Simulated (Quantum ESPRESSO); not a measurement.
## BAs: band edges against volume

How do the gap and the masses of BAs follow its volume? The cell was relaxed beforehand at this level; its volume lies 0.2 % over that of the starting entry.

Program: Quantum ESPRESSO 7.5. Level of theory: DFT PBEsol, scalar-relativistic, plane waves, GBRV ultrasoft pseudopotentials. Results are calculated unless marked as measured.

## (1) Starting point

It takes space group F-43m (No. 216, cubic). The conventional cell has a = 4.781 Å, b = 4.781 Å, c = 4.781 Å, α = 90.00°, β = 90.00°, γ = 90.00°. B has 4 As at 2.07 Å nearest. Nearest to As lie 4 B at 2.07 Å. Farther neighbours are not listed.

## (2) Ground state

The ground state of the cell from which the strained cells are made.

The input, scf.in:

```
&control
   calculation = 'scf'
   prefix = 'x'
   outdir = './tmp'
   pseudo_dir = './pseudo'
   tprnfor = .true.
   tstress = .true.
/
&system
   ibrav = 0
   nat = 2
   ntyp = 2
   ecutwfc = 40.0
   ecutrho = 240.0
   occupations = 'fixed'
   nbnd = 6
/
&electrons
   conv_thr = 1.0d-12
   mixing_beta = 0.7
   electron_maxstep = 100
/
ATOMIC_SPECIES
 B      10.8100  B.upf
 As     74.9216  As.upf
CELL_PARAMETERS angstrom
     0.000000000    2.390251162    2.390251162
     2.390251162    0.000000000    2.390251162
     2.390251162    2.390251162    0.000000000
ATOMIC_POSITIONS crystal
 B      0.000000000   0.000000000   0.000000000
 As     0.750000000   0.750000000   0.750000000
K_POINTS automatic
 8 8 8 0 0 0
```

Command:

```sh
OMP_NUM_THREADS=1 mpirun -n 3 pw.x -nk 3 -in scf.in > scf.out
```

What it wrote:

```text
Program PWSCF v.7.5

     This program is part of the open-source Quantum ESPRESSO suite
     for quantum simulation of materials; please cite
         "P. Giannozzi et al., J. Phys.:Condens. Matter 21 395502 (2009);
         "P. Giannozzi et al., J. Phys.:Condens. Matter 29 465901 (2017);
         "P. Giannozzi et al., J. Chem. Phys. 152 154105 (2020);
     in publications or presentations arising from this work. More details at

     Message from routine setup:
[...]
Total force =     0.000000     Total SCF correction =     0.000000

     Computing stress (Cartesian axis) and pressure

          total   stress  (Ry/bohr**3)                   (kbar)     P=        0.01
[...]
0.00000000   0.00000009  -0.00000000            0.00        0.01       -0.00
  -0.00000000  -0.00000000   0.00000009           -0.00       -0.00        0.01

     Writing all to output data dir ./tmp/x.save/ :
     XML data file, charge density, pseudopotentials, collected wavefunctions

   JOB DONE.
[key lines of the parts left out:]
!    total energy              =     -46.34269360 Ry
convergence has been achieved in  13 iterations
```

The job ended after 2.9 s (3 MPI ranks of Intel Xeon at 2.80GHz (Skylake/Cascade Lake), shared host; peak memory 0.08 GiB; 8 s of CPU time).

Numbers from this step:

```yaml
free_energy: -630.5245 eV
energy_per_atom: -315.2622 eV
volume_per_atom: 13.66 Å³
pressure: 0.001 GPa
gap_on_the_ground_state_mesh: 1.098 eV
```

At this level the gap is 1.10 eV on the k-mesh of the self-consistent run, which can miss the band edges.

## (3) Cell, V/V0 = 1

The unstrained member of the series.

Edit scf.in of step 2 so:

```diff
@@ -14,7 +14,8 @@
    ecutrho = 240.0
-   occupations = 'fixed'
-   nbnd = 6
+   occupations = 'smearing'
+   smearing = 'gaussian'
+   degauss = 0.001
 /
 &electrons
-   conv_thr = 1.0d-12
+   conv_thr = 1.0d-10
    mixing_beta = 0.7
```

What it wrote:

```text
[banner, memory and clock lines left out]
Program PWSCF v.7.5

     Message from routine setup:
     using ibrav=0 with symmetry is DISCOURAGED, use correct ibrav instead

     G-vector sticks info

     bravais-lattice index     =            0
     lattice parameter (alat)  =       6.3879  a.u.
     unit-cell volume          =     184.3135 (a.u.)^3
     number of atoms/cell      =            2
     number of atomic types    =            2
[...]
Total force =     0.000000     Total SCF correction =     0.000000

     Computing stress (Cartesian axis) and pressure

          total   stress  (Ry/bohr**3)                   (kbar)     P=        0.01
   0.00000009  -0.00000000  -0.00000000            0.01       -0.00       -0.00
  -0.00000000   0.00000009   0.00000000           -0.00        0.01        0.00
  -0.00000000   0.00000000   0.00000009           -0.00        0.00        0.01

     XML data file, charge density, pseudopotentials, collected wavefunctions
[key lines of the parts left out:]
!    total energy              =     -46.34269360 Ry
the Fermi energy is     9.0542 ev
convergence has been achieved in   8 iterations
```

Elapsed: 2.6 s, on 3 MPI ranks; peak memory 0.08 GiB; 7.2 s of CPU time.

The pressure is 0.00 GPa.

The run ends at a pressure of 0.00 GPa.

## (4) Band edges, V/V0 = 1

Central differences along 13 directions give the curvature at each extremum. Two step lengths are used, which the caption names.

The input, bands.in:

```
&control
  verbosity = 'high'
   calculation = 'bands'
   prefix = 'x'
   outdir = './tmp'
   pseudo_dir = './pseudo'
/
&system
  nbnd = 12
   ibrav = 0
   nat = 2
   ntyp = 2
   ecutwfc = 40.0
   ecutrho = 240.0
   occupations = 'smearing'
   smearing = 'gaussian'
   degauss = 0.001
/
&electrons
  diago_full_acc = .true.
  diago_thr_init = 1.0d-9
   conv_thr = 1.0d-10
   mixing_beta = 0.7
   electron_maxstep = 100
/
ATOMIC_SPECIES
 B      10.8100  B.upf
 As     74.9216  As.upf
CELL_PARAMETERS angstrom
     0.000000000    2.390251162    2.390251162
     2.390251162    0.000000000    2.390251162
     2.390251162    2.390251162    0.000000000
ATOMIC_POSITIONS crystal
 B      0.000000000   0.000000000   0.000000000
 As     0.750000000   0.750000000   0.750000000
K_POINTS crystal
 106
   0.000000000  0.401954576  0.401954576 1
   0.000000000  0.417171387  0.417171387 1
   0.015216812  0.401954576  0.417171387 1
   0.015216812  0.417171387  0.401954576 1
   0.010759911  0.412714486  0.423474397 1
  -0.010759911  0.412714486  0.401954576 1
   0.010759911  0.423474397  0.412714486 1
  -0.010759911  0.401954576  0.412714486 1
      [... 98 more points cut here ...]
```

Command:

```sh
OMP_NUM_THREADS=1 mpirun -n 3 pw.x -nk 3 -in bands.in > bands.out
```

What it wrote:

```text
[banner, memory and clock lines left out]
Program PWSCF v.7.5

     Atomic positions and unit cell read from directory:
     ./tmp/x.save/

     Message from routine setup:
     using ibrav=0 with symmetry is DISCOURAGED, use correct ibrav instead

     G-vector sticks info

     bravais-lattice index     =            0
     lattice parameter (alat)  =       6.3879  a.u.
     unit-cell volume          =     184.3135 (a.u.)^3
     number of atoms/cell      =            2
     number of atomic types    =            2
     number of electrons       =         8.00
[...]
21.0222  25.4340  25.9622  27.3818

          k = 0.5684 0.0215 0.0000 (   789 PWs)   bands (ev):

    -3.6067   1.1829   4.6459   4.6564   9.6438  10.6834  18.9261  18.9798
    20.8924  25.2577  25.6436  27.6386

          k = 0.5684 0.0000 0.0215 (   789 PWs)   bands (ev):

    -3.6067   1.1829   4.6459   4.6564   9.6438  10.6834  18.9261  18.9798
    20.8924  25.2577  25.6436  27.6386

     [... levels at further points cut ...]
          k = 0.0093-0.0093-0.0093 (   755 PWs)   bands (ev):

    -6.8795   8.5015   8.5280   8.5280  11.7997  11.7997  11.8013  13.2590
    17.9780  21.5620  21.5620  22.9436

     XML data file, pseudopotentials, collected wavefunctions
```

Wall time 6.8 s (3 MPI ranks); peak memory 0.08 GiB; 20 s of CPU time.

Principal masses from central differences at 0.008 and 0.03 1/Å; none where several bands meet, where no mass tensor could be fitted or where the gap at the point is too small for a parabola; 0.04 and 0.08 1/Å away from Γ, extrapolated to zero step, since the plane-wave count jumps with k. Band extrema:

```
      band     point  k1     k2     k3  valleys in the zone  degeneracy  E - E_VBM (eV)  direct gap there (eV)  m1 (m_e)  m2 (m_e)  m3 (m_e)  DOS mass of one valley (m_e)  conductivity mass (m_e)  non-parabolicity (1/eV)
conduction  Γ-X 0.80   0  0.402  0.402                    6           1           1.081                  4.951      0.21      0.21      1.08                         0.363                    0.287                        -
   valence         Γ   0      0      0                    1           3               0                  3.257         -         -         -                             -                        -                        -
```

The gap is 1.081 eV. Spin–orbit coupling, left out, would remix the top valence bands.

## (5) Cell, V/V0 = 0.98

The volume is imposed; shape and ions relax where symmetry leaves them free.

The cell differs from the one that the last finished run ended in (a 3.380 → 3.358 Å, b 3.380 → 3.358 Å, c 3.380 → 3.358 Å).

Edit scf.in of step 3 so:

```diff
@@ -27,5 +27,5 @@
 CELL_PARAMETERS angstrom
-     0.000000000    2.390251162    2.390251162
-     2.390251162    0.000000000    2.390251162
-     2.390251162    2.390251162    0.000000000
+     0.000000000    2.374208725    2.374208725
+     2.374208725    0.000000000    2.374208725
+     2.374208725    2.374208725    0.000000000
 ATOMIC_POSITIONS crystal
```

Command:

```sh
OMP_NUM_THREADS=1 mpirun -n 3 pw.x -nk 3 -in scf.in > scf.out
```

What it wrote:

```text
[banner, memory and clock lines left out]
Program PWSCF v.7.5

     Message from routine setup:
     using ibrav=0 with symmetry is DISCOURAGED, use correct ibrav instead

     G-vector sticks info

     bravais-lattice index     =            0
     lattice parameter (alat)  =       6.3450  a.u.
     unit-cell volume          =     180.6273 (a.u.)^3
     number of atoms/cell      =            2
     number of atomic types    =            2
[...]
Total force =     0.000000     Total SCF correction =     0.000000

     Computing stress (Cartesian axis) and pressure

          total   stress  (Ry/bohr**3)                   (kbar)     P=       29.71
   0.00020197  -0.00000000  -0.00000000           29.71       -0.00       -0.00
  -0.00000000   0.00020197  -0.00000000           -0.00       29.71       -0.00
  -0.00000000  -0.00000000   0.00020197           -0.00       -0.00       29.71

     XML data file, charge density, pseudopotentials, collected wavefunctions
[key lines of the parts left out:]
!    total energy              =     -46.34231183 Ry
the Fermi energy is     9.3704 ev
convergence has been achieved in   8 iterations
```

The job ended after 2.5 s (3 MPI ranks; peak memory 0.16 GiB).

The pressure is 2.97 GPa.

The run ends at a pressure of 2.97 GPa.

## (6) Band edges, V/V0 = 0.98

The input, bands.in:

```
&control
  verbosity = 'high'
   calculation = 'bands'
   prefix = 'x'
   outdir = './tmp'
   pseudo_dir = './pseudo'
/
&system
  nbnd = 12
   ibrav = 0
   nat = 2
   ntyp = 2
   ecutwfc = 40.0
   ecutrho = 240.0
   occupations = 'smearing'
   smearing = 'gaussian'
   degauss = 0.001
/
&electrons
  diago_full_acc = .true.
  diago_thr_init = 1.0d-9
   conv_thr = 1.0d-10
   mixing_beta = 0.7
   electron_maxstep = 100
/
ATOMIC_SPECIES
 B      10.8100  B.upf
 As     74.9216  As.upf
CELL_PARAMETERS angstrom
     0.000000000    2.374208725    2.374208725
     2.374208725    0.000000000    2.374208725
     2.374208725    2.374208725    0.000000000
ATOMIC_POSITIONS crystal
 B      0.000000000   0.000000000   0.000000000
 As     0.750000000   0.750000000   0.750000000
K_POINTS crystal
 106
   0.000000000  0.403016810  0.403016810 1
   0.000000000  0.418131492  0.418131492 1
   0.015114682  0.403016810  0.418131492 1
   0.015114682  0.418131492  0.403016810 1
   0.010687694  0.413704504  0.424392198 1
  -0.010687694  0.413704504  0.403016810 1
   0.010687694  0.424392198  0.413704504 1
  -0.010687694  0.403016810  0.413704504 1
      [... 98 more points cut here ...]
```

Command:

```sh
OMP_NUM_THREADS=1 mpirun -n 3 pw.x -nk 3 -in bands.in > bands.out
```

What it wrote:

```text
[banner, memory and clock lines left out]
Program PWSCF v.7.5

     Atomic positions and unit cell read from directory:
     ./tmp/x.save/

     Message from routine setup:
     using ibrav=0 with symmetry is DISCOURAGED, use correct ibrav instead

     G-vector sticks info

     bravais-lattice index     =            0
     lattice parameter (alat)  =       6.3450  a.u.
     unit-cell volume          =     180.6273 (a.u.)^3
     number of atoms/cell      =            2
     number of atomic types    =            2
     number of electrons       =         8.00
[...]
21.4990  26.0326  26.4084  27.8506

          k = 0.5700 0.0214 0.0000 (   770 PWs)   bands (ev):

    -3.4313   1.3623   4.8350   4.8452   9.8978  10.9298  19.3909  19.4449
    21.3714  25.8498  26.0874  28.1107

          k = 0.5700-0.0000 0.0214 (   770 PWs)   bands (ev):

    -3.4313   1.3623   4.8350   4.8452   9.8978  10.9298  19.3909  19.4449
    21.3714  25.8498  26.0874  28.1107

     [... levels at further points cut ...]
          k = 0.0093-0.0093-0.0093 (   749 PWs)   bands (ev):

    -6.7910   8.7763   8.8025   8.8025  12.1006  12.1006  12.1028  13.7948
    18.3563  21.9246  21.9246  23.3058

     XML data file, pseudopotentials, collected wavefunctions
```

Wall time 6.8 s (3 MPI ranks); peak memory 0.16 GiB; 19 s of CPU time.

Principal masses from central differences at 0.008 and 0.03 1/Å; none where several bands meet, where no mass tensor could be fitted or where the gap at the point is too small for a parabola; 0.04 and 0.08 1/Å away from Γ, extrapolated to zero step, since the plane-wave count jumps with k. Band extrema:

```
      band     point  k1     k2     k3  valleys in the zone  degeneracy  E - E_VBM (eV)  direct gap there (eV)  m1 (m_e)  m2 (m_e)  m3 (m_e)  DOS mass of one valley (m_e)  conductivity mass (m_e)  non-parabolicity (1/eV)
conduction  Γ-X 0.81   0  0.403  0.403                    6           1            1.06                  5.016     0.209     0.209      1.08                         0.361                    0.286                        -
   valence         Γ   0      0      0                    1           3               0                  3.284         -         -         -                             -                        -                        -
```

The gap is 1.060 eV, -21 meV against the first member of the series.

## (7) Cell, V/V0 = 1.02

The cell differs from the one that the last finished run ended in (a 3.358 → 3.403 Å, b 3.358 → 3.403 Å, c 3.358 → 3.403 Å).

Edit scf.in of step 5 so:

```diff
@@ -27,5 +27,5 @@
 CELL_PARAMETERS angstrom
-     0.000000000    2.374208725    2.374208725
-     2.374208725    0.000000000    2.374208725
-     2.374208725    2.374208725    0.000000000
+     0.000000000    2.406081101    2.406081101
+     2.406081101    0.000000000    2.406081101
+     2.406081101    2.406081101    0.000000000
 ATOMIC_POSITIONS crystal
```

Command:

```sh
OMP_NUM_THREADS=1 mpirun -n 3 pw.x -nk 3 -in scf.in > scf.out
```

What it wrote:

```text
[banner, memory and clock lines left out]
Program PWSCF v.7.5

     Message from routine setup:
     using ibrav=0 with symmetry is DISCOURAGED, use correct ibrav instead

     G-vector sticks info

     bravais-lattice index     =            0
     lattice parameter (alat)  =       6.4302  a.u.
     unit-cell volume          =     187.9998 (a.u.)^3
     number of atoms/cell      =            2
     number of atomic types    =            2
[...]
Total force =     0.000000     Total SCF correction =     0.000000

     Computing stress (Cartesian axis) and pressure

          total   stress  (Ry/bohr**3)                   (kbar)     P=      -26.80
  -0.00018221  -0.00000000  -0.00000000          -26.80       -0.00       -0.00
  -0.00000000  -0.00018221  -0.00000000           -0.00      -26.80       -0.00
  -0.00000000  -0.00000000  -0.00018221           -0.00       -0.00      -26.80

     XML data file, charge density, pseudopotentials, collected wavefunctions
[key lines of the parts left out:]
!    total energy              =     -46.34236462 Ry
the Fermi energy is     8.7489 ev
convergence has been achieved in   8 iterations
```

The job ended after 2.6 s (3 MPI ranks; peak memory 0.16 GiB; 7.2 s of CPU time).

The pressure is -2.68 GPa.

The run ends at a pressure of -2.68 GPa.

## (8) Band edges, V/V0 = 1.02

The input, bands.in:

```
&control
  verbosity = 'high'
   calculation = 'bands'
   prefix = 'x'
   outdir = './tmp'
   pseudo_dir = './pseudo'
/
&system
  nbnd = 12
   ibrav = 0
   nat = 2
   ntyp = 2
   ecutwfc = 40.0
   ecutrho = 240.0
   occupations = 'smearing'
   smearing = 'gaussian'
   degauss = 0.001
/
&electrons
  diago_full_acc = .true.
  diago_thr_init = 1.0d-9
   conv_thr = 1.0d-10
   mixing_beta = 0.7
   electron_maxstep = 100
/
ATOMIC_SPECIES
 B      10.8100  B.upf
 As     74.9216  As.upf
CELL_PARAMETERS angstrom
     0.000000000    2.406081101    2.406081101
     2.406081101    0.000000000    2.406081101
     2.406081101    2.406081101    0.000000000
ATOMIC_POSITIONS crystal
 B      0.000000000   0.000000000   0.000000000
 As     0.750000000   0.750000000   0.750000000
K_POINTS crystal
 106
   0.000000000  0.401318167  0.401318167 1
   0.000000000  0.416635755  0.416635755 1
   0.015317588  0.401318167  0.416635755 1
   0.015317588  0.416635755  0.401318167 1
   0.010831170  0.412149337  0.422980508 1
  -0.010831170  0.412149337  0.401318167 1
   0.010831170  0.422980508  0.412149337 1
  -0.010831170  0.401318167  0.412149337 1
      [... 98 more points cut here ...]
```

Command:

```sh
OMP_NUM_THREADS=1 mpirun -n 3 pw.x -nk 3 -in bands.in > bands.out
```

What it wrote:

```text
[banner, memory and clock lines left out]
Program PWSCF v.7.5

     Atomic positions and unit cell read from directory:
     ./tmp/x.save/

     Message from routine setup:
     using ibrav=0 with symmetry is DISCOURAGED, use correct ibrav instead

     G-vector sticks info

     bravais-lattice index     =            0
     lattice parameter (alat)  =       6.4302  a.u.
     unit-cell volume          =     187.9998 (a.u.)^3
     number of atoms/cell      =            2
     number of atomic types    =            2
     number of electrons       =         8.00
[...]
20.5663  24.8627  25.5414  26.9225

          k = 0.5675 0.0217-0.0000 (   799 PWs)   bands (ev):

    -3.7704   1.0024   4.4622   4.4728   9.3990  10.4405  18.4844  18.5377
    20.4345  24.6934  25.2245  27.1760

          k = 0.5675 0.0000 0.0217 (   799 PWs)   bands (ev):

    -3.7704   1.0024   4.4622   4.4728   9.3990  10.4405  18.4844  18.5377
    20.4345  24.6934  25.2245  27.1760

     [... levels at further points cut ...]
          k = 0.0094-0.0094-0.0094 (   833 PWs)   bands (ev):

    -6.9649   8.2365   8.2635   8.2635  11.5099  11.5099  11.5109  12.7420
    17.6140  21.2116  21.2116  22.5937

     XML data file, pseudopotentials, collected wavefunctions
```

The job ended after 7.2 s (3 MPI ranks; peak memory 0.16 GiB).

Principal masses from central differences at 0.008 and 0.03 1/Å; none where several bands meet, where no mass tensor could be fitted or where the gap at the point is too small for a parabola; 0.04 and 0.08 1/Å away from Γ, extrapolated to zero step, since the plane-wave count jumps with k. Band extrema:

```
      band     point  k1      k2      k3  valleys in the zone  degeneracy  E - E_VBM (eV)  direct gap there (eV)  m1 (m_e)  m2 (m_e)  m3 (m_e)  DOS mass of one valley (m_e)  conductivity mass (m_e)  non-parabolicity (1/eV)
conduction  Γ-X 0.80   0  0.4013  0.4013                    6           1           1.101                   4.89     0.211     0.211      1.08                         0.364                    0.289                        -
   valence         Γ   0       0       0                    1           3               0                  3.232         -         -         -                             -                        -                        -
```

The gap is 1.101 eV, +20 meV against the first member of the series.

(Continued in part 2 of 3.)

[Launcher and loader lines and one remark on files are left out of these logs.]

[Logs are printed without paths, hosts, clocks, repeated set-up lines and the standing remarks that a program may print on its own settings, such as how far it seeks lower states.]

[Hosts, paths, dates, database ids (printed as entryN), source tags and the programs' standing remarks are cut or masked in the printed files.]
